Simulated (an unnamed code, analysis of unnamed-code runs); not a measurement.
# V_O (F centre) (+1) in a 135-atom cell of Li2O (Fm-3m)

Aim: the structure, spin and electronic states of V_O (F centre) in Li2O (Fm-3m) with charge +1. The model is a cell of 135 host atoms with 1 O taken out.

Method: plane-wave PAW DFT, LDA; relaxation and single points of a defect supercell at fixed charge in a uniform background, in the unnamed code.

### Step 1. Starting point

The cell holds 134 atoms: 90 Li and 44 O. Cell: a = 9.533 Å, b = 9.533 Å, c = 15.888 Å, α = 60.0°, β = 60.0°, γ = 60.0°. It derives from Li2O (space group Fm-3m). Nearest the centre at fractional (0.333, 0.667, 0.600): Li37 at 1.95 Å, Li71 at 1.95 Å, Li22 at 1.95 Å, Li67 at 1.95 Å, Li86 at 1.95 Å, Li83 at 1.95 Å, Li25 at 1.95 Å, Li41 at 1.95 Å. The cell carries charge +1.

Screening for the image-charge correction: ε∞ = 2.93, ε0 = 6.74, computed on the host (DFPT, PBEsol, on the LDA cell), and a cell off the functional's own equilibrium shifts the ionic part.

The cell's shortest repeat is 9.5 Å.

The total moment is held at 1 μB.

### Step 2. Geometry, LDA

Random displacements of about 0.05 Å break the site symmetry at the start, so that the relaxation can reach a distorted minimum if there is one. Forces are taken at the zone centre alone. The cell holds 1 electron fewer than the neutral one, with a uniform background that keeps it neutral on the whole. The electron count is odd, so at least one spin is unpaired; this run locks the moment at 1 μB.

Input file qp1_M1.relax_smeared/input.yaml:

```yaml
crystal:
  lattice:
    - [0.0, 2.24695394, 2.24695394]
    - [2.24695394, 0.0, 2.24695394]
    - [2.24695394, 2.24695394, 0.0]
  atoms:
    - { symbol: Li, position: [0.75, 0.75, 0.75] }
    - { symbol: Li, position: [0.25, 0.25, 0.25] }
    - { symbol: O, position: [0.0, 0.0, 0.0] }
  supercell: [3, 3, 5]
  defects: [{ vacancy: 86 }]
total_charge: 1
basis:
  ecutwfc: 420
  xc_grid: 2
hamiltonian:
  xc: lda
kpoints:
  mp_grid: { grid: [1, 1, 1] }
magnetization:
  spin_polarized: true
  initial_magnetization: 1
  spin_locking: { lock_magnetization: hard }
scf:
  occupations: { method: fermi_dirac, width: 0.01 }
  max_iter: 100
output:
  forces: true
  charged_corrections: { epsilon: 2.93, static_epsilon: 6.74 }
relax:
  f_tol: 0.01
  max_steps: 80
  random_displacement: { amplitude: 0.05, seed: 7 }
checkpoint:
  write: "../qp1_M1.relax_smeared.run"
  compress: false
  write_wavefunctions: true
  write_every: 100000
```

On the command line:

```bash
$ dft run input.yaml --threads 4 --pin off --max-ram 7536MiB --backend cpu --events-out ev --progress --plain --runs-dir out
```

Numbers of over 12 decimals in the logs are rounded to 6 here.

What it wrote:

```text
[... repeated set-up lines and file paths are left out, and long positions are rounded to six places ...]
Engine: dft, x86_64-unknown-linux-gnu
Pseudopotentials: kind: paw
Pseudopotential: Li, paw, valence charge 3, recommended cutoff 420 eV (normal), Li.paw
Pseudopotential: O, paw, valence charge 6, recommended cutoff 420 eV (normal), O.paw
Functional definition: SPW92
  exchange = slater_x
  correlation = pw_c
Crystal: 134 atoms, lattice volume = 1020.998 Å³
Basis set: ecut = 420 eV, 19973 PW (Γ), exchange–correlation on 128×128×216 points (8 copies of the dense FFT grid, shifted against one another)
Bands: 401, of which v1, the nominal top of the filled ones, is band 267 counted from 1 (266 counted from 0)
Symmetry: 1 space group operations
k-points: 1
Non-local potential: Li, projectors of the file, l = 0: 3, l = 1: 2, l = 2: 1
Non-local potential: O, projectors of the file, l = 0: 2, l = 1: 2, l = 2: 1
PAW form: soft (Blöchl's): semilocal exchange-correlation on the pseudo side does not see the compensation charge
PAW frozen core: O, regenerated for the run's functional, and the local potential with it (the file was generated under x = pbe(κ = 0.804, μ = 0.219515), c = pbe(β = 0.066725))
PAW one-centre angular grid: Li, 110 points (default); XC on 64 Gauss nodes
PAW one-centre angular grid: O, 110 points (default); XC on 64 Gauss nodes
Initial density: superposition of atomic densities (chi_scale 0.1, normalization cell, long waves kept (reshape's long-wave potential 0.53 eV rms))
Starting moments: Σ|m| = 1 μB on 134 of 134 sites
Initial wavefunctions: pseudopotential atomic-orbital guess
Functional: x = slater, c = lda
SCF iter   1: F=—  HF=-42730.836401 eV  |F-HF|=—  |Δ(HF+E_count)|=         —  Δρ=2.40e-2 (↑2.24e-2 ↓2.40e-2)  dr2=1.73e1  dr2_m=7.62e-2  M=1.000 μB ∫|m|=1.021 μB  β_m=0.30  ethr=3.10e-3  ⟨swp⟩=5.0  Hψ=3030  notcnv=0  defer=180
preconditioner: auto → Resta (q_TF=auto, 2.448 Å⁻¹)  ε∞=3.0  [insulator: Δε(μ)=0.660 eV  Ē_g=15.528 eV  σ=0.010 eV  W_gap=1.00  n_scr=262 (ndim 8)  ℏωp=21.8 eV  f_vac=0.000  D(μ)=0.00/eV (n_scr^D=0)  ε∞_Penn≈3.0]
spin=Collinear: Resta preconditioning applied to the charge; magnetization (m = ρ↑ − ρ↓) channel mixes plain (no charge-response kernel on spin).
SCF iter   2: F=—  HF=-42730.375432 eV  |F-HF|=—  |Δ(HF+E_count)|=   4.61e-1  Δρ=1.81e-2 (↑1.71e-2 ↓1.81e-2)  dr2=9.76e0  dr2_m=4.01e-2  M=1.000 μB ∫|m|=1.019 μB  β_m=0.65  ethr=3.10e-3  ⟨swp⟩=1.0  Hψ=924  notcnv=0  defer=190
SCF iter   3: F=—  HF=-42729.822245 eV  |F-HF|=—  |Δ(HF+E_count)|=   5.53e-1  Δρ=4.22e-3 (↑4.14e-3 ↓4.22e-3)  dr2=6.73e-1  dr2_m=1.81e-4  M=1.000 μB ∫|m|=1.018 μB  β_m=0.57  ethr=1.83e-3  ⟨swp⟩=2.0  Hψ=553  notcnv=0  defer=229
SCF iter   4: F=—  HF=-42729.685249 eV  |F-HF|=—  |Δ(HF+E_count)|=   1.37e-1  Δρ=1.06e-3 (↑1.03e-3 ↓1.06e-3)  dr2=3.16e-2  dr2_m=1.89e-4  M=1.000 μB ∫|m|=1.018 μB  β_m=0.78  ethr=1.26e-4  ⟨swp⟩=2.0  Hψ=1094  notcnv=0  defer=260
SCF iter   5: F=—  HF=-42729.707906 eV  |F-HF|=—  |Δ(HF+E_count)|=   2.27e-2  Δρ=3.73e-4 (↑3.71e-4 ↓3.73e-4)  dr2=4.42e-3  dr2_m=5.04e-6  M=1.000 μB ∫|m|=1.015 μB  β_m=0.75  ethr=5.94e-6  ⟨swp⟩=2.0  Hψ=857  notcnv=0  defer=260
SCF iter   6: F=—  HF=-42729.708352 eV  |F-HF|=—  |Δ(HF+E_count)|=   4.46e-4  Δρ=2.99e-4 (↑2.96e-4 ↓2.99e-4)  dr2=2.74e-3  dr2_m=5.22e-7  M=1.000 μB ∫|m|=1.015 μB  β_m=0.60  ethr=8.29e-7  ⟨swp⟩=2.0  Hψ=904  notcnv=0  defer=260
SCF iter   7: F=—  HF=-42729.707780 eV  |F-HF|=—  |Δ(HF+E_count)|=   5.73e-4  Δρ=3.74e-5 (↑3.69e-5 ↓3.74e-5)  dr2=3.71e-5  dr2_m=2.70e-7  M=1.000 μB ∫|m|=1.015 μB  β_m=0.79  ethr=5.14e-7  ⟨swp⟩=2.0  Hψ=885  notcnv=0  defer=260
SCF iter   8: F=—  HF=-42729.708406 eV  |F-HF|=—  |Δ(HF+E_count)|=   6.26e-4  Δρ=1.24e-5 (↑1.24e-5 ↓1.24e-5)  dr2=4.97e-6  dr2_m=1.19e-8  M=1.000 μB ∫|m|=1.015 μB  β_m=0.68  ethr=6.96e-9  ⟨swp⟩=2.0  Hψ=982  notcnv=0  defer=260
SCF iter   9: F=-42729.708405 eV  HF=-42729.708406 eV  |F-HF|=1.05e-7  |Δ(HF+E_count)|=   5.74e-7  Δρ=3.25e-6 (↑3.25e-6 ↓3.23e-6)  dr2=3.17e-7  dr2_m=3.52e-9  M=1.000 μB ∫|m|=1.015 μB  ethr=4.69e-10  ⟨swp⟩=3.0  Hψ=1684  notcnv=0
SCF 1 converged in 9 iterations: F = -42729.708405 eV  dr2 = 3.17e-7
  greatest PAW one-centre occupation: 1.001 electrons in one spin orbital (limit 2), on the Li atom at site 72 (counted from 0), in its partial waves of l = 0
relax step   1: F+E_penalty+E_count = -42729.70840542 eV  Δ(F+E_penalty+E_count) = +0.000e0 eV  max|allowed force component| = 1.220e0 eV/Å  Δτ_max = 0.0000 Å  (9 SCF iters, dr2 threshold 2.50e-6 eV, accepted)
[... the SCF cycles and remarks between the steps are left out from here to the last step ...]
relax step   2: F+E_penalty+E_count = -42731.38902650 eV  Δ(F+E_penalty+E_count) = -1.681e0 eV  max|allowed force component| = 6.486e-1 eV/Å  Δτ_max = 0.1172 Å  (6 SCF iters, dr2 threshold 9.30e-5 eV, accepted)
relax step   3: F+E_penalty+E_count = -42732.18651827 eV  Δ(F+E_penalty+E_count) = -7.975e-1 eV  max|allowed force component| = 4.326e-2 eV/Å  Δτ_max = 0.1079 Å  (6 SCF iters, dr2 threshold 2.63e-5 eV, accepted)
relax step   4: F+E_penalty+E_count = -42732.18866950 eV  Δ(F+E_penalty+E_count) = -2.151e-3 eV  max|allowed force component| = 4.862e-3 eV/Å  Δτ_max = 0.0058 Å  (6 SCF iters, dr2 threshold 1.17e-7 eV, accepted)
iter 1 solved again at ethr=9.66e-12 eV; its pass at ethr=3.10e-3 eV (dr2=5.15e-8 eV) is discarded
SCF iter   1: F=—  HF=-42732.188670 eV  |F-HF|=—  |Δ(HF+E_count)|=         —  Δρ=1.32e-6 (↑1.31e-6 ↓1.32e-6)  dr2=5.19e-8  dr2_m=8.24e-11  M=1.000 μB ∫|m|=1.013 μB  β_m=0.30  ethr=9.66e-12  ⟨swp⟩=1.0  Hψ=2227  notcnv=0  defer=254
SCF iter   2: F=-42732.188670 eV  HF=-42732.188670 eV  |F-HF|=1.38e-9  |Δ(HF+E_count)|=   9.56e-9  Δρ=5.07e-7 (↑4.90e-7 ↓5.07e-7)  dr2=7.43e-9  dr2_m=4.72e-11  M=1.000 μB ∫|m|=1.013 μB  ethr=9.66e-12  ⟨swp⟩=2.0  Hψ=1163  notcnv=0
SCF 5 converged in 2 iterations: F = -42732.188670 eV  dr2 = 7.43e-9
relax step   5: F+E_penalty+E_count = -42732.18866953 eV  Δ(F+E_penalty+E_count) = -2.677e-8 eV  max|allowed force component| = 4.851e-3 eV/Å  Δτ_max = 0.0000 Å  (2 SCF iters, accepted)
NSCF: frozen V_eff on 1 k-points
the band table was solved once a step of the walk had ended and its energy, with any forces and stress, was formed, with the checks that follow a solve (3470 applications of the Hamiltonian). They found nothing against the state; [...]
SCF converged after 2 iterations
Magnetization: 1.0000 μB (267.0000 up, 266.0000 down)
Absolute magnetization: 1.0137 μB (∫|ρ↑−ρ↓|, with the PAW one-centre terms)
Spin contamination: 0.0014 ħ² per cell (⟨S²⟩ above its minimum at these occupations)
Per-site moments (μB) at R_I (Å): [(3.1577104975165085e-6, 0.801934), (5.174876909258565e-6, 0.799429), (6.344619084960024e-6, 0.792683), [... 131 left out ...]
Free energy (F): -42732.188670 eV
Harris-Foulkes:  -42732.188670 eV  (|F-HF|=1.38e-9)
Internal energy: -42732.188670 eV  (E = F + TS)
E sigma→0 (E₀):  -42732.188670 eV
Fermi energy:    5.471922 (↑ 6.730110, ↓ 4.556953) eV
--- Per-component energies (eV) ---
  E_band       = -7490.986015
  E_kinetic    = 9860.719547
  E_local      = -24947.347993  (includes V_loc(G=0)·N_el)
  E_nonlocal   = -746.616668
  E_hartree    = 8249.306566
  E_xc         = -4252.143815
  E_vxc        = -5488.326313  (∫ρ·V_xc dr)
  E_paw        = -8157.406032  (= ΣΔE_a)
  E_vpaw       = -2668.138750  (= ΣTr[D̂ρ^β])
  E_aug_tail   = 0.111998  (compensation charges beyond the density's cutoff)
  E_ewald      = -22743.076818
  E_core_change = 4.264545  (= ΣΔE_core)
  E_smearing   = -0.000000  (= −TS)
  E_closure    = 0.000000  (closes the sum)
  E_deformation_potential = 18.717638  (in the stress; not in F)
  Σ components = -42732.188670   (vs F -42732.188670, Δ=0.00e0)
--- Forces (eV/Å), atoms counted from 1 ---
  atom   1  Li     0.00221201    -0.00092479     0.00055555
  atom   2  Li    -0.00228774     0.00163986    -0.00012170
  [... 9 atoms left out ...]
  atom  12  O     -0.00018821     0.00090763     0.00048781
  [... 9 atoms left out ...]
  atom  22  Li    -0.00029263    -0.00097138     0.00163284
  [... 2 atoms left out ...]
  atom  25  Li     0.00048940    -0.00129770     0.00049380
  [... 11 atoms left out ...]
  atom  37  Li    -0.00060652    -0.00217000    -0.00126227
  [... 3 atoms left out ...]
  atom  41  Li    -0.00210987     0.00064349    -0.00066878
  [... 12 atoms left out ...]
  atom  54  O      0.00103955     0.00111900    -0.00162452
  [... 12 atoms left out ...]
  atom  67  Li     0.00141648    -0.00333729     0.00033783
  [... 3 atoms left out ...]
  atom  71  Li     0.00033547     0.00103462    -0.00030983
  [... 11 atoms left out ...]
  atom  83  Li     0.00003614     0.00187958    -0.00056107
  [... 2 atoms left out ...]
  atom  86  Li    -0.00118115     0.00121102    -0.00076731
  [... 48 atoms left out ...]
  max |Σ_I F_I| component: 7.35e-6 eV/Å
--- Charged-cell corrections in eV (Makov–Payne, q = +1.000 e, ε = 6.740) ---
  F (periodic)     = -42732.188670  (uncorrected; the corrections below are reported, never added to it)
  E_corr1          = +0.287773  (monopole, q²α_M/2εL)
  F Makov-Payne    = -42731.900896  (F + E_corr1; no measured alignment; for a localised charge, not one spread in a band: unchecked)
  no potential alignment in this run, which stands beside a crystal: run the host's input off dft write-host-input, and read the two finished runs by dft place-levels (neither reads a slab, a wire or a sheet, whose cell leaves a vacuum)
--- Band table (eV) ---
  k-point 0 ↑: bands = ["-38.8551", "-38.8130", "-38.8120", "-38.8010", [... 393 left out ...] "16.6844", "16.6955", "16.7212", "16.7492"]
  k-point 0 ↓: bands = ["-38.8278", "-38.7849", "-38.7839", "-38.7743", [... 393 left out ...] "16.7136", "16.7204", "16.7409", "16.7549"]
--- Relaxed structure (5 steps of the walk, 5 accepted, 0 SCFs on fresh bases) ---
  F+E_penalty+E_count = -42732.18866953 eV   max|allowed force component| = 4.851e-3 eV/Å
  atoms:
    - { symbol: Li, position: [0.250166, 0.250519, 0.149839] }
    - { symbol: Li, position: [0.083694, 0.083061, 0.049994] }
    [... 9 atoms left out ...]
    - { symbol: O, position: [3.253637710454788e-5, 2.112369275120768e-5, 0.600094] }
    [... 9 atoms left out ...]
    - { symbol: Li, position: [0.242156, 0.575753, 0.545476] }
    [... 2 atoms left out ...]
    - { symbol: Li, position: [0.242090, 0.575645, 0.764220] }
    [... 11 atoms left out ...]
    - { symbol: Li, position: [0.242185, 0.940026, 0.545448] }
    [... 3 atoms left out ...]
    - { symbol: Li, position: [0.060004, 0.757916, 0.654770] }
    [... 12 atoms left out ...]
    - { symbol: O, position: [0.333168, -0.000226, 0.400389] }
    [... 12 atoms left out ...]
    - { symbol: Li, position: [0.606513, 0.575699, 0.545450] }
    [... 3 atoms left out ...]
    - { symbol: Li, position: [0.424309, 0.393652, 0.654735] }
    [... 11 atoms left out ...]
    - { symbol: Li, position: [0.424397, 0.758019, 0.435960] }
    [... 2 atoms left out ...]
    - { symbol: Li, position: [0.424287, 0.757913, 0.654729] }
    [... 48 atoms left out ...]
```

It took 39 s on 4 threads of Intel Xeon 6975P-C (Granite Rapids), shared host; peak memory 2.5 GiB; 2.5 min of CPU time.

Step by step:

| step | energy less that of the first step (eV) | largest force component (eV/Å) |
| --- | --- | --- |
| 1 | 0.0000 | 1.2195 |
| 2 | -1.6806 | 0.6486 |
| 3 | -2.4781 | 0.0433 |
| 4 | -2.4803 | 0.0049 |
| 5 | -2.4803 | 0.0049 |

The atoms that moved most (Å, from the sites as typed, ahead of the random displacement, the mean shift of all atoms taken out):

| atom | dx | dy | dz | length |
| --- | --- | --- | --- | --- |
| Li83 | -0.106 | -0.106 | 0.106 | 0.183 |
| Li25 | 0.106 | 0.106 | -0.106 | 0.183 |
| Li67 | -0.105 | 0.105 | 0.104 | 0.181 |
| Li41 | 0.105 | -0.104 | -0.104 | 0.181 |
| Li37 | 0.104 | -0.104 | 0.104 | 0.181 |
| Li22 | -0.104 | -0.104 | -0.104 | 0.180 |
| Li86 | 0.104 | 0.104 | 0.104 | 0.180 |
| Li71 | -0.104 | 0.104 | -0.104 | 0.180 |

The largest force component ends at 0.0049 eV/Å, within the tolerance of 0.01 eV/Å. The energy fell by 2.48 eV, counted from the randomly displaced start.

The atoms nearest to the centre after the run:

| atom | distance (Å) |
| --- | --- |
| Li22 | 2.125 |
| Li71 | 2.125 |
| Li67 | 2.126 |
| Li41 | 2.128 |
| Li37 | 2.128 |
| Li83 | 2.128 |
| Li86 | 2.128 |
| Li25 | 2.130 |

(Continued in part 2 of 2.)

[Logs are printed without paths, hosts, clocks, repeated set-up lines and the standing remarks that a program may print on its own settings, such as how far it seeks lower states.]

[Hosts, paths, dates, database ids (printed as entryN), source tags and the programs' standing remarks are cut or masked in the printed files.]

[A defect's name tells the site on which it was built; relaxed atoms can leave that site.]

[For some hosts the program warned that the k-mesh of the response run may be too coarse for force constants and the static dielectric constant; such warnings are not shown here.]
